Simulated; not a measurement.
**Band extrema and thermoelectric coefficients of ZnO**

Wanted: the gap, valleys, effective masses and constant-relaxation-time transport of ZnO.

Main program and level: unnamed code; DFT PBEsol, scalar-relativistic, plane waves, PAW; PAW set soft_1.

### 1. The structure

It takes space group P4_2/mnm (No. 136, tetragonal). The conventional cell has a = 5.518 Å, b = 5.518 Å, c = 3.259 Å, α = 90.00°, β = 90.00°, γ = 90.00°. Nearest to Zn lie 4 O at 1.94 to 2.01 Å. Nearest to O lie 4 Zn at 1.94 to 2.01 Å. Farther neighbours and most contacts between anions are not listed.

### 2. A first look on a coarse mesh

A cheap first run: it tells metal from semiconductor and sets the mesh and the occupations of what follows.

input.yaml reads:

```yaml
crystal:
  lattice:
    - [5.51757007, 0.0, 0.0]
    - [0.0, 5.51757007, 0.0]
    - [0.0, 0.0, 3.25877877]
  atoms:
    - { symbol: Zn, position: [0.18197284, 0.18197284, 0.5] }
    - { symbol: Zn, position: [0.81802716, 0.81802716, 0.5] }
    - { symbol: Zn, position: [0.68197284, 0.31802716, 0.0] }
    - { symbol: Zn, position: [0.31802716, 0.68197284, 0.0] }
    - { symbol: O, position: [0.81724723, 0.18275277, 0.5] }
    - { symbol: O, position: [0.18275277, 0.81724723, 0.5] }
    - { symbol: O, position: [0.68275277, 0.68275277, 0.0] }
    - { symbol: O, position: [0.31724723, 0.31724723, 0.0] }
kpoints:
  mp_grid: { grid: [4, 4, 6] }
hamiltonian:
  xc: pbesol
  pseudopotentials: { kind: paw, paw: { folder: soft_1 }, xc_functional: pbe }
scf:
  occupations: { method: gaussian, width: 0.1 }
output:
  forces: true
  stress: true
  eigenvalues: true
basis:
  ecutwfc: 600.0
```

Run with:

```
> dft run input.yaml --threads 4 --pin off --max-ram 16384MiB --backend cpu --events-out ev --progress --plain --runs-dir out
```

Numbers of over 12 decimals in the logs are rounded to 6 here.

The program printed:

```text
Engine: dft, aarch64-unknown-linux-gnu
Pseudopotentials: kind: paw
Pseudopotential: Zn, paw, valence charge 12, recommended cutoff 420 eV (normal), soft_1/Zn.paw
Pseudopotential: O, paw, valence charge 6, recommended cutoff 420 eV (normal), soft_1/O.paw
Functional definition: PBEsol
  exchange = pbesol_x
  correlation = pbesol_c
Crystal: 8 atoms, lattice volume = 99.209 Å³
Basis set: ecut = 600 eV, 3309 PW (Γ), exchange–correlation on 90×90×54 points (8 copies of the dense FFT grid, shifted against one another)
Bands: 44, of which v1, the nominal top of the filled ones, is band 36 counted from 1 (35 counted from 0)
Symmetry: 16 space group operations
Space group: P42/mnm (ITA 136), of the structure as read, at distance tolerance 4.6e-5 Å
k-points: 24 of 96
Non-local potential: Zn, projectors of the file, l = 0: 2, l = 1: 2, l = 2: 3, l = 3: 1
Non-local potential: O, projectors of the file, l = 0: 2, l = 1: 2, l = 2: 1
PAW form: soft (Blöchl's): semilocal exchange-correlation on the pseudo side does not see the compensation charge
PAW frozen core: Zn, regenerated for the run's functional, and the local potential with it (the file was generated under x = pbe(κ = 0.804, μ = 0.219515), c = pbe(β = 0.066725))
PAW frozen core: O, regenerated for the run's functional, and the local potential with it (the file was generated under x = pbe(κ = 0.804, μ = 0.219515), c = pbe(β = 0.066725))
PAW one-centre angular grid: Zn, 590 points (default); XC on 64 Gauss nodes
PAW one-centre angular grid: O, 110 points (default); XC on 64 Gauss nodes
Initial density: superposition of atomic densities (chi_scale 0.1, normalization cell, long waves kept (reshape's long-wave potential 0.00 eV rms))
Initial wavefunctions: pseudopotential atomic-orbital guess
Functional: x = pbesol(κ = 0.804, μ = 0.123457), c = pbesol(β = 0.046)
SCF iter   1: F=—  HF=-15370.200826 eV  |F-HF|=—  |Δ(HF+E_count)|=         —  Δρ=1.09e-1  dr2=6.25e0  ethr=3.10e-3  ⟨swp⟩=6.3  Hψ=4825  notcnv=0  defer=3
preconditioner: auto → Resta (q_TF=auto, 2.586 Å⁻¹)  ε∞=6.3  [insulator: Δε(μ)=1.175 eV  Ē_g=13.705 eV  σ=0.100 eV  W_gap=1.00  n_scr=38 (ndim 8)  ℏωp=31.6 eV  f_vac=0.004  D(μ)=0.00/eV (n_scr^D=0)  ε∞_Penn≈6.3]
SCF iter   2: F=—  HF=-15368.532986 eV  |F-HF|=—  |Δ(HF+E_count)|=    1.67e0  Δρ=2.35e-2  dr2=4.23e-1  ethr=3.10e-3  ⟨swp⟩=2.8  Hψ=2230  notcnv=0  defer=68
SCF iter   3: F=—  HF=-15368.299762 eV  |F-HF|=—  |Δ(HF+E_count)|=   2.33e-1  Δρ=1.70e-2  dr2=2.64e-1  ethr=5.87e-4  ⟨swp⟩=2.0  Hψ=2140  notcnv=0  defer=68
SCF iter   4: F=—  HF=-15368.286816 eV  |F-HF|=—  |Δ(HF+E_count)|=   1.29e-2  Δρ=7.71e-3  dr2=4.27e-2  ethr=3.67e-4  ⟨swp⟩=2.0  Hψ=1878  notcnv=0  defer=68
SCF iter   5: F=—  HF=-15368.310100 eV  |F-HF|=—  |Δ(HF+E_count)|=   2.33e-2  Δρ=2.19e-3  dr2=6.73e-3  ethr=5.93e-5  ⟨swp⟩=2.0  Hψ=2042  notcnv=0  defer=68
SCF iter   6: F=—  HF=-15368.310164 eV  |F-HF|=—  |Δ(HF+E_count)|=   6.42e-5  Δρ=9.67e-4  dr2=6.81e-4  ethr=9.35e-6  ⟨swp⟩=2.4  Hψ=1843  notcnv=0  defer=44
automatic band count: iteration 6 solves 43 bands in place of 44: the levels show a gap, and the empty bands left out lie too high to hold charge; the band table lists the bands solved (type scf.n_extra_bands for more)
SCF iter   7: F=—  HF=-15368.310558 eV  |F-HF|=—  |Δ(HF+E_count)|=   3.94e-4  Δρ=2.10e-4  dr2=2.34e-5  ethr=9.46e-7  ⟨swp⟩=2.0  Hψ=1673  notcnv=0  defer=44
SCF iter   8: F=—  HF=-15368.310574 eV  |F-HF|=—  |Δ(HF+E_count)|=   1.58e-5  Δρ=3.11e-5  dr2=1.44e-6  ethr=3.25e-8  ⟨swp⟩=2.0  Hψ=1751  notcnv=0  defer=44
SCF iter   9: F=-15368.310575 eV  HF=-15368.310575 eV  |F-HF|=3.03e-8  |Δ(HF+E_count)|=   1.21e-6  Δρ=6.35e-6  dr2=8.15e-8  ethr=1.39e-10  ⟨swp⟩=8.1  Hψ=5744  notcnv=0
SCF 1 converged in 9 iterations: F = -15368.310575 eV  dr2 = 8.15e-8
  greatest PAW one-centre occupation: 0.987 electrons in one spin orbital (limit 2), on the Zn atom at site 3 (counted from 0), in its partial waves of l = 2
SCF converged after 9 iterations
Free energy (F): -15368.310575 eV
Harris-Foulkes:  -15368.310575 eV  (|F-HF|=3.03e-8)
Internal energy: -15368.310575 eV  (E = F + TS)
E sigma→0 (E₀):  -15368.310575 eV
Fermi energy:    6.929082 eV
--- Per-component energies (eV) ---
  E_band       = 79.737397
  E_kinetic    = 1256.664627
  E_local      = -9198.086155  (includes V_loc(G=0)·N_el)
  E_nonlocal   = 3519.788101
  E_hartree    = 3467.551310
  E_xc         = -589.644759
  E_vxc        = -562.978658  (∫ρ·V_xc dr)
  E_paw        = -8079.555478  (= ΣΔE_a)
  E_vpaw       = -1870.757218  (= ΣTr[D̂ρ^β])
  E_aug_tail   = 0.000835  (compensation charges beyond the density's cutoff)
  E_ewald      = -5748.359631
  E_core_change = 3.330575  (= ΣΔE_core)
  E_smearing   = -0.000000  (= −TS)
  E_closure    = -0.000000  (closes the sum)
  Σ components = -15368.310575   (vs F -15368.310575, Δ=0.00e0)
--- Forces (eV/Å), atoms counted from 1 ---
  atom   1  Zn    -0.00320395    -0.00320395     0.00000000
  atom   2  Zn     0.00320395     0.00320395     0.00000000
  atom   3  Zn    -0.00320395     0.00320395     0.00000000
  atom   4  Zn     0.00320395    -0.00320395     0.00000000
  atom   5  O      0.01930789    -0.01930789     0.00000000
  atom   6  O     -0.01930789     0.01930789     0.00000000
  atom   7  O     -0.01930789    -0.01930789     0.00000000
  atom   8  O      0.01930789     0.01930789     0.00000000
  max |Σ_I F_I| component: 1.39e-17 eV/Å
--- Stress (GPa, compression-positive) ---
       -0.767213       0.000000       0.000000
        0.000000      -0.767213       0.000000
        0.000000       0.000000      -1.173341
  P = ⅓ Tr σ = -0.9026 GPa (-9.026 kbar)
--- Band table (eV; the first three rows and the last of 24) ---
  k-point 0: bands = [... 32 lower, 6.0933, 6.3946, 6.3946, 6.5754, 7.2827, 11.7643, 11.7643, 13.3448, ... 3 higher]
  k-point 1: bands = [... 32 lower, 5.6107, 5.9632, 6.2120, 6.2120, 8.5371, 12.5000, 12.5000, 13.8668, ... 3 higher]
  k-point 2: bands = [... 32 lower, 4.6145, 5.5282, 5.7129, 5.7129, 10.3425, 13.9122, 13.9122, 14.0491, ... 3 higher]
  k-point 23: bands = [... 32 lower, 5.2103, 5.2103, 5.2401, 5.2401, 11.9790, 11.9790, 12.4323, 12.4323, ... 3 higher]
```

The job ended after 3.5 s (4 threads of Arm Neoverse V2, shared host; peak memory 0.55 GiB; 12 s of CPU time).

A gap read on the k-mesh alone can miss the band edges.

Numbers from this step:

* free energy: -15368.3106 eV
* pressure: -0.9026 GPa
* energy per atom: -1921.0388 eV
* volume per atom: 12.40 Å³/atom
* VBM k: 0, 0, 0
* CBM k: 0, 0, 0
* gap on the ground-state mesh: 0.7073 eV
* direct gap on the ground-state mesh: 0.7073 eV

The cell starts near rest (-0.9 GPa), and the mesh shows a gap of 0.71 eV.

### 3. Relaxation

Band edges move by tens of meV for each per cent of volume, so cell and ions are relaxed before anything is read from the bands.

Changes to input.yaml since step 2:

```diff
@@ -15,3 +15,3 @@
 kpoints:
-  mp_grid: { grid: [4, 4, 6] }
+  mp_grid: { grid: [4, 4, 8] }
 hamiltonian:
@@ -20,3 +20,3 @@
 scf:
-  occupations: { method: gaussian, width: 0.1 }
+  occupations: { method: gaussian, width: 0.02 }
 output:
@@ -25,3 +25,12 @@
   eigenvalues: true
+  write_density: true
+  write_potential: true
+  elf: true
+  volumetric_format: npy
 basis:
   ecutwfc: 600.0
+relax:
+  adjacent_minimum: "off"
+  f_tol: 0.005
+  max_steps: 80
+  cell: { stress_tol: 0.05 }
```

The program printed:

```text
[...]
Crystal: 8 atoms, lattice volume = 99.209 Å³
Basis set: ecut = 600 eV, 3309 PW (Γ), exchange–correlation on 90×90×54 points (8 copies of the dense FFT grid, shifted against one another)
Bands: 44, of which v1, the nominal top of the filled ones, is band 36 counted from 1 (35 counted from 0)
Symmetry: 16 space group operations
[...]
k-points: 30 of 128
[...]
SCF iter   1: F=—  HF=-15370.203083 eV  |F-HF|=—  |Δ(HF+E_count)|=         —  Δρ=1.09e-1  dr2=6.25e0  ethr=3.10e-3  ⟨swp⟩=6.4  Hψ=5903  notcnv=0
[...]
SCF iter   9: F=-15368.312129 eV  HF=-15368.312129 eV  |F-HF|=3.01e-8  |Δ(HF+E_count)|=   1.19e-6  Δρ=6.32e-6  dr2=8.05e-8  ethr=1.39e-10  ⟨swp⟩=13.4  Hψ=10819  notcnv=0
SCF 1 converged in 9 iterations: F = -15368.312129 eV  dr2 = 8.05e-8
[...]
relax step   1: F+E_penalty+E_count = -15368.31212902 eV  Δ(F+E_penalty+E_count) = +0.000e0 eV  max|allowed force component| = 1.954e-2 eV/Å  Δτ_max = 0.0000 Å  P = -0.903 GPa  Ω = 99.209 Å³  (9 SCF iters, dr2 threshold 1.00e-7 eV, accepted)
Crystal: 8 atoms, lattice volume = 98.897 Å³
Basis set: ecut = 600 eV, 3301 PW (Γ), exchange–correlation on 90×90×54 points (8 copies of the dense FFT grid, shifted against one another)
[...]
iter 1 solved again at ethr=1.97e-7 eV; its pass at ethr=3.10e-3 eV (dr2=1.42e-4 eV) is discarded
[...]
SCF iter   5: F=-15368.313946 eV  HF=-15368.313946 eV  |F-HF|=5.94e-8  |Δ(HF+E_count)|=   6.07e-8  Δρ=1.75e-5  dr2=3.43e-7  ethr=1.11e-9  ⟨swp⟩=10.0  Hψ=11355  notcnv=0
SCF 2 converged in 5 iterations: F = -15368.313946 eV  dr2 = 3.43e-7
[...]
relax step   2: F+E_penalty+E_count = -15368.31394650 eV  Δ(F+E_penalty+E_count) = -1.817e-3 eV  max|allowed force component| = 1.092e-2 eV/Å  Δτ_max = 0.0032 Å  P = -0.445 GPa  Ω = 98.897 Å³  energy of the carried Pulay correction = +5.643e-5 eV  (5 SCF iters, dr2 threshold 8.00e-7 eV, accepted)
Crystal: 8 atoms, lattice volume = 98.594 Å³
[...]
SCF iter   5: F=-15368.314660 eV  HF=-15368.314660 eV  |F-HF|=1.28e-7  |Δ(HF+E_count)|=   9.23e-8  Δρ=1.86e-5  dr2=2.57e-7  ethr=1.11e-9  ⟨swp⟩=10.1  Hψ=11438  notcnv=0
SCF 3 converged in 5 iterations: F = -15368.314660 eV  dr2 = 2.57e-7
relax step   3: F+E_penalty+E_count = -15368.31466038 eV  Δ(F+E_penalty+E_count) = -7.139e-4 eV  max|allowed force component| = 6.989e-3 eV/Å  Δτ_max = 0.0024 Å  P = +0.032 GPa  Ω = 98.594 Å³  energy of the carried Pulay correction = +1.116e-4 eV  (5 SCF iters, dr2 threshold 8.00e-7 eV, accepted)
[...]
relax step   4: F+E_penalty+E_count = -15368.31468830 eV  Δ(F+E_penalty+E_count) = -2.792e-5 eV  max|allowed force component| = 4.744e-3 eV/Å  Δτ_max = 0.0006 Å  P = +0.027 GPa  Ω = 98.608 Å³  energy of the carried Pulay correction = +1.091e-4 eV  (6 SCF iters, dr2 threshold 3.05e-9 eV, accepted)
[...]
SCF iter   5: F=-15368.314564 eV  HF=-15368.314564 eV  |F-HF|=6.00e-11  |Δ(HF+E_count)|=  5.46e-11  Δρ=3.41e-7  dr2=7.80e-11  ethr=1.00e-12  ⟨swp⟩=6.2  Hψ=6809  notcnv=0
SCF 5 converged in 5 iterations: F = -15368.314564 eV  dr2 = 7.80e-11
relax step   5: F+E_penalty+E_count = -15368.31456418 eV  Δ(F+E_penalty+E_count) = +1.241e-4 eV  max|allowed force component| = 4.742e-3 eV/Å  Δτ_max = 0.0000 Å  P = +0.027 GPa  Ω = 98.608 Å³  stress off target by 3.89e-2 GPa  SCF on the basis re-selected at this cell (its energy is not comparable with the rows above)  (5 SCF iters)
basis re-selected at this cell: Δ(F+E_penalty+E_count) = +1.241e-4 eV, ΔP = +0.000 GPa vs the last step (what re-selecting the basis moved, of the pressure what is left beyond the Pulay correction that the steps carried, after the strain that the cell walked since its last selection, with what the two solves' SCF thresholds leave and, on support functions, any second-order correction that the steps lacked; it is no m [...]
SCF converged after 5 iterations
Free energy (F): -15368.314564 eV
[...]
Internal energy: -15368.314564 eV  (E = F + TS)
E sigma→0 (E₀):  -15368.314564 eV
Fermi energy:    7.030425 eV
[...]
--- Forces (eV/Å), atoms counted from 1 ---
  atom   1  Zn    -0.00474239    -0.00474239     0.00000000
  atom   2  Zn     0.00474239     0.00474239     0.00000000
  atom   3  Zn    -0.00474239     0.00474239     0.00000000
  atom   4  Zn     0.00474239    -0.00474239     0.00000000
  atom   5  O      0.00405186    -0.00405186     0.00000000
  atom   6  O     -0.00405186     0.00405186     0.00000000
  atom   7  O     -0.00405186    -0.00405186     0.00000000
  atom   8  O      0.00405186     0.00405186     0.00000000
  max |Σ_I F_I| component: 6.07e-18 eV/Å
--- Stress (GPa, compression-positive) ---
        0.020989       0.000000       0.000000
        0.000000       0.020989       0.000000
        0.000000       0.000000       0.038936
  P = ⅓ Tr σ = 0.0270 GPa (0.270 kbar)
--- Band table (eV; the first three rows and the last of 30) ---
  k-point 0: bands = [... 32 lower, 6.1834, 6.4776, 6.4776, 6.6791, 7.3817, 11.8890, 11.8890, 13.4862, ... 4 higher]
  k-point 1: bands = [... 32 lower, 5.9786, 6.1110, 6.3741, 6.3741, 8.2384, 12.3283, 12.3283, 13.9151, ... 4 higher]
  k-point 2: bands = [... 32 lower, 5.2401, 5.8766, 6.0729, 6.0729, 9.5083, 13.3215, 13.3215, 14.0096, ... 4 higher]
  k-point 29: bands = [... 32 lower, 5.2674, 5.2674, 5.3139, 5.3139, 12.0619, 12.0619, 12.5495, 12.5495, ... 4 higher]
--- Relaxed structure (4 steps of the walk, 4 accepted, 1 SCFs on fresh bases) ---
  F+E_penalty+E_count = -15368.31456418 eV   max|allowed force component| = 4.742e-3 eV/Å   (the final SCF, on the basis selected at the relaxed cell)
  cell:  # Å, volume = 98.6079 Å³
    - [5.515093, 0, 0.0]
    - [0, 5.515093, 0.0]
    - [0.0, 0.0, 3.241947]
  atoms:
    - { symbol: Zn, position: [0.182036, 0.182036, 0.5] }
    - { symbol: Zn, position: [0.817964, 0.817964, 0.5] }
    - { symbol: Zn, position: [0.682036, 0.317964, 0.0] }
    - { symbol: Zn, position: [0.317964, 0.682036, 0.0] }
    - { symbol: O, position: [0.818046, 0.181954, 0.5] }
    - { symbol: O, position: [0.181954, 0.818046, 0.5] }
    - { symbol: O, position: [0.681954, 0.681954, 0.0] }
    - { symbol: O, position: [0.318046, 0.318046, 0.0] }
```

The job ended after 17 s (4 threads; peak memory 0.6 GiB).

Relaxation path:

```tsv
step	energy less that of the first step (eV)	largest force component (eV/Å)	pressure (GPa)	volume (Å³)
1	0.0000	0.0195	-0.90	99.21
2	-0.0018	0.0109	-0.44	98.90
3	-0.0025	0.0070	0.03	98.59
4	-0.0026	0.0047	0.03	98.61
5*	-0.0024	0.0047	0.03	98.61
```

Relaxation steps marked * repeat the geometry before them on a plane-wave basis chosen anew for their cell, so energy and pressure can jump there.

The run keeps the 16 symmetry operations that it works with, so distortions that break them were not tested.

```tsv
conventional cell, symmetrised	before	after	change
a (Å)	5.518	5.515	-0.0 %
b (Å)	5.518	5.515	-0.0 %
c (Å)	3.259	3.242	-0.5 %
volume (Å³/atom)	12.40	12.33	-0.6 %
```

This step gave:

```yaml
free_energy: -15368.3146 eV
pressure: 0.02697 GPa
energy_per_atom: -1921.0393 eV
volume_per_atom: 12.33 Å³/atom
gap_on_the_ground_state_mesh: 0.7026 eV
direct_gap_on_the_ground_state_mesh: 0.7026 eV
```

ELF in the ab plane at fractional z = 0.000, with atoms of Zn and O within 0.2 Å of it. It is the smooth field of the valence electrons, not physical close to the nuclei.

Ten even steps from '_' (0.00) to '@' (0.80), each cell a mean:
```
______________________________
______..........::==++==::..__
____............**@@@@@@**::__
__....________::%%@@##@@%%==__
__..::________::%%%%++%%@@++__
__......____....**@@@@@@%%--__
____....::::....::==++==--..__
__..==##@@%%**::............__
__::##@@%%%%@@==..______....__
__::##@@**++@@++..______....__
__..++@@@@@@@@==..______....__
____::++##%%**::..::::....____
______..::::....__......______
______________________________
```
Columns run along a (5.5 Å), rows up along b (5.5 Å). Atoms in or near the plane, at fractional coordinates: Zn at (0.68, 0.32), Zn at (0.32, 0.68), O at (0.68, 0.68), O at (0.32, 0.32).

Electrostatic potential energy in the ab plane at fractional z = 0.000, with atoms of Zn and O within 0.2 Å of it. With pseudopotentials it is smooth inside the atoms' cores, unlike the true potential.

Ten even steps from '0' (-53 eV) to '9' (12 eV), each cell a mean:
```
999999999999999
999988999999999
999744699878999
997300278424899
997200277313899
998522589646999
999877899989999
999977998545899
999633695101599
999522584000489
999844796212699
999999999767999
999999999999999
999999999999999
```
Columns run along a (5.5 Å; values clipped at the 3rd and 97th percentile), rows up along b (5.5 Å). Atoms in or near the plane, at fractional coordinates: Zn at (0.68, 0.32), Zn at (0.32, 0.68), O at (0.68, 0.68), O at (0.32, 0.32).

Valence density in the ab plane at fractional z = 0.000, with atoms of Zn and O within 0.2 Å of it. It is the smooth field of the valence electrons, not physical close to the nuclei.

Values in e/Å³, 14 rows by 15 columns, each cell a mean:
```
 0  0  0  0  0  0  0  0  0  0  0  0  0  0  0
 0  0  0  0  0  0  0  0  0  0  0  0  0  0  0
 0  0  0  1  1  1  1  0  0  1  1  1  0  0  0
 0  0  0  2 14 16  3  1  1  4  6  3  1  0  0
 0  0  0  4 23 26  4  1  1  5  7  4  1  0  0
 0  0  0  1  3  4  1  0  1  2  3  2  1  0  0
 0  0  0  0  1  1  0  0  0  1  1  1  0  0  0
 0  0  0  1  1  1  1  0  0  1  1  1  0  0  0
 0  0  0  2  5  5  2  1  1  6 15  6  1  0  0
 0  0  0  2  6  7  3  1  1 13 34 13  1  0  0
 0  0  0  1  3  3  1  0  1  3  6  3  1  0  0
 0  0  0  0  1  1  0  0  0  0  1  0  0  0  0
 0  0  0  0  0  0  0  0  0  0  0  0  0  0  0
 0  0  0  0  0  0  0  0  0  0  0  0  0  0  0
```
Columns run along a (5.5 Å), rows up along b (5.5 Å). Atoms in or near the plane, at fractional coordinates: Zn at (0.68, 0.32), Zn at (0.32, 0.68), O at (0.68, 0.68), O at (0.32, 0.32).

### 4. Tight relaxation

The runs that follow take small differences, which need a base closer to rest than an ordinary relaxation gives.

input.yaml reads:

```yaml
crystal:
  lattice:
    - [5.5150930765, 0.0, 0.0]
    - [0.0, 5.5150930765, 0.0]
    - [0.0, 0.0, 3.2419469958]
  atoms:
    - { symbol: Zn, position: [0.1820363828, 0.1820363828, 0.5] }
    - { symbol: Zn, position: [0.8179636172, 0.8179636172, 0.5] }
    - { symbol: Zn, position: [0.6820363828, 0.3179636172, 0.0] }
    - { symbol: Zn, position: [0.3179636172, 0.6820363828, 0.0] }
    - { symbol: O, position: [0.8180455459, 0.1819544541, 0.5] }
    - { symbol: O, position: [0.1819544541, 0.8180455459, 0.5] }
    - { symbol: O, position: [0.6819544541, 0.6819544541, 0.0] }
    - { symbol: O, position: [0.3180455459, 0.3180455459, 0.0] }
kpoints:
  mp_grid: { grid: [4, 4, 8] }
hamiltonian:
  xc: pbesol
  pseudopotentials: { kind: paw, paw: { folder: soft_1 }, xc_functional: pbe }
scf:
  occupations: { method: fixed }
output:
  forces: true
  stress: true
  eigenvalues: true
basis:
  ecutwfc: 600.0
relax:
  adjacent_minimum: "off"
  f_tol: 0.001
  max_steps: 60
  cell: { stress_tol: 0.01 }
```

The program printed:

```text
[...]
Crystal: 8 atoms, lattice volume = 98.608 Å³
Basis set: ecut = 600 eV, 3293 PW (Γ), exchange–correlation on 90×90×54 points (8 copies of the dense FFT grid, shifted against one another)
Bands: 44, of which v1, the nominal top of the filled ones, is band 36 counted from 1 (35 counted from 0)
Symmetry: 16 space group operations
[...]
k-points: 30 of 128
[...]
- [0, 5.517157, 0]
    - [0, 0, 3.240609]
  atoms:
    - { symbol: Zn, position: [0.181938, 0.181938, 0.5] }
    - { symbol: Zn, position: [0.818062, 0.818062, 0.5] }
    - { symbol: Zn, position: [0.681938, 0.318062, 0] }
    - { symbol: Zn, position: [0.318062, 0.681938, 0] }
    - { symbol: O, position: [0.818154, 0.181846, 0.5] }
    - { symbol: O, position: [0.181846, 0.818154, 0.5] }
    - { symbol: O, position: [0.681846, 0.681846, 0] }
    - { symbol: O, position: [0.318154, 0.318154, 0] }
[key lines of the parts left out:]
SCF converged after 6 iterations
Free energy (F): -15368.314582 eV
Fermi energy:    6.676222 eV
P = ⅓ Tr σ = 0.0010 GPa (0.010 kbar)
```

Run time: 13 s. Hardware: 4 threads; peak memory 0.59 GiB.

Little changed from the start: no atom moved by 0.005 Å and no cell edge by 0.1 %.

This step gave:

```
pressure                            : 9.56e-4 GPa
gap on the ground-state mesh        : 0.7007 eV
direct gap on the ground-state mesh : 0.7007 eV
```

(Continued in part 2 of 2.)

[Launcher and loader lines and one remark on files are left out of these logs.]

[Logs are printed without paths, hosts, clocks, repeated set-up lines and the standing remarks that a program may print on its own settings, such as how far it seeks lower states.]

[Hosts, paths, dates, database ids (printed as entryN), source tags and the programs' standing remarks are cut or masked in the printed files.]
